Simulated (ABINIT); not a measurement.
Related calculations, starting from LiF (Griceite).

```
Li F
1.0
     0.00000    2.01400    2.01400
     2.01400    0.00000    2.01400
     2.01400    2.01400    0.00000
Li F
1 1
Direct
  0.00000 0.00000 0.00000
  0.50000 0.50000 0.50000
```

The cell and positions come from the Crystallography Open Database and are kept as given unless a step says otherwise.

Binding of the lowest exciton below the direct gap on several meshes. The term is the screened Coulomb energy of one cell of the mesh. Program: ABINIT 10.8.3.

```csv
run,mesh cell's Coulomb term (eV),binding (eV)
12×12×12,0.6548,2.095
10×10×10,0.7858,2.100
6×6×6,1.31,2.147
```

Question: Fit the values against the mesh cell's Coulomb term by a straight line and predict the withheld run, 8×8×8 (mesh cell's Coulomb term = 0.9822). How good is the prediction?

Least squares: the means are x = 0.9167 and y = 2.114 eV; Σ(x − x̄)(y − ȳ) = 0.0195 and Σ(x − x̄)² = 0.2401, so the slope is 0.08123.

binding: 2.039 +0.0812 x eV, with an r.m.s. residual of 0.002 eV. It predicts 2.119 eV; the run gave 2.113 eV, a miss of −0.006 eV, 12 % of the range of the series. The form holds roughly.

With all rows in place the slope between neighbours lies between +0.03703 and +0.1024, so the series is no line and its intercept is not to be trusted; the two rows nearest to it give 2.071 eV.

Limits: not at the basis limit.

Measured cost of this study's runs, whether or not they are used above (ABINIT, PBE, LiF, 2 atoms, cutoff 36 Ha), all on 4 MPI ranks of Arm Neoverse V2, shared host:

| run | k-mesh | bands | empty bands | screening cutoff | wall time |
| --- | --- | --- | --- | --- | --- |
| SCF | 8×8×8 | – | – | – | 3.7 s |
| states at fixed density | 6×6×6 | 50 | – | – | 7.4 s |
| BSE | 6×6×6 | 6 | 1 | 3 Ha | 4.4 s |
| states at fixed density | 8×8×8 | 17 | – | – | 2.9 s |
| BSE | 8×8×8 | 6 | 1 | 3 Ha | 25 s |
| states at fixed density | 10×10×10 | 17 | – | – | 3.6 s |
| BSE | 10×10×10 | 6 | 1 | 3 Ha | 2.3 min |
| states at fixed density | 12×12×12 | 17 | – | – | 4.7 s |
| BSE | 12×12×12 | 6 | 1 | 3 Ha | 10 min |

Each time is that of one step. Some steps read the files of earlier runs, which need not all be listed here.

[Paths, hosts, dates, memory and timing lines, banners, echoed tables and standing remarks are left out of the program output.]

[Logs are printed without paths, hosts, clocks, repeated set-up lines and the standing remarks that a program may print on its own settings, such as how far it seeks lower states.]

[Runs of the session that timed out or met a known fault of the program may be left out.]

[Hosts, paths, dates, database ids (printed as entryN), source tags and the programs' standing remarks are cut or masked in the printed files.]

[G0W0 gaps are taken among the corrected bands and points alone; a level outside them can change the order at an edge.]

[Where the unnamed code stands beside ABINIT at settings called matched, ABINIT's density can come from a denser mesh and the files from another edition; pairs whose starting gaps differed by over 0.03 eV were left out, so agreement reads better than it is.]
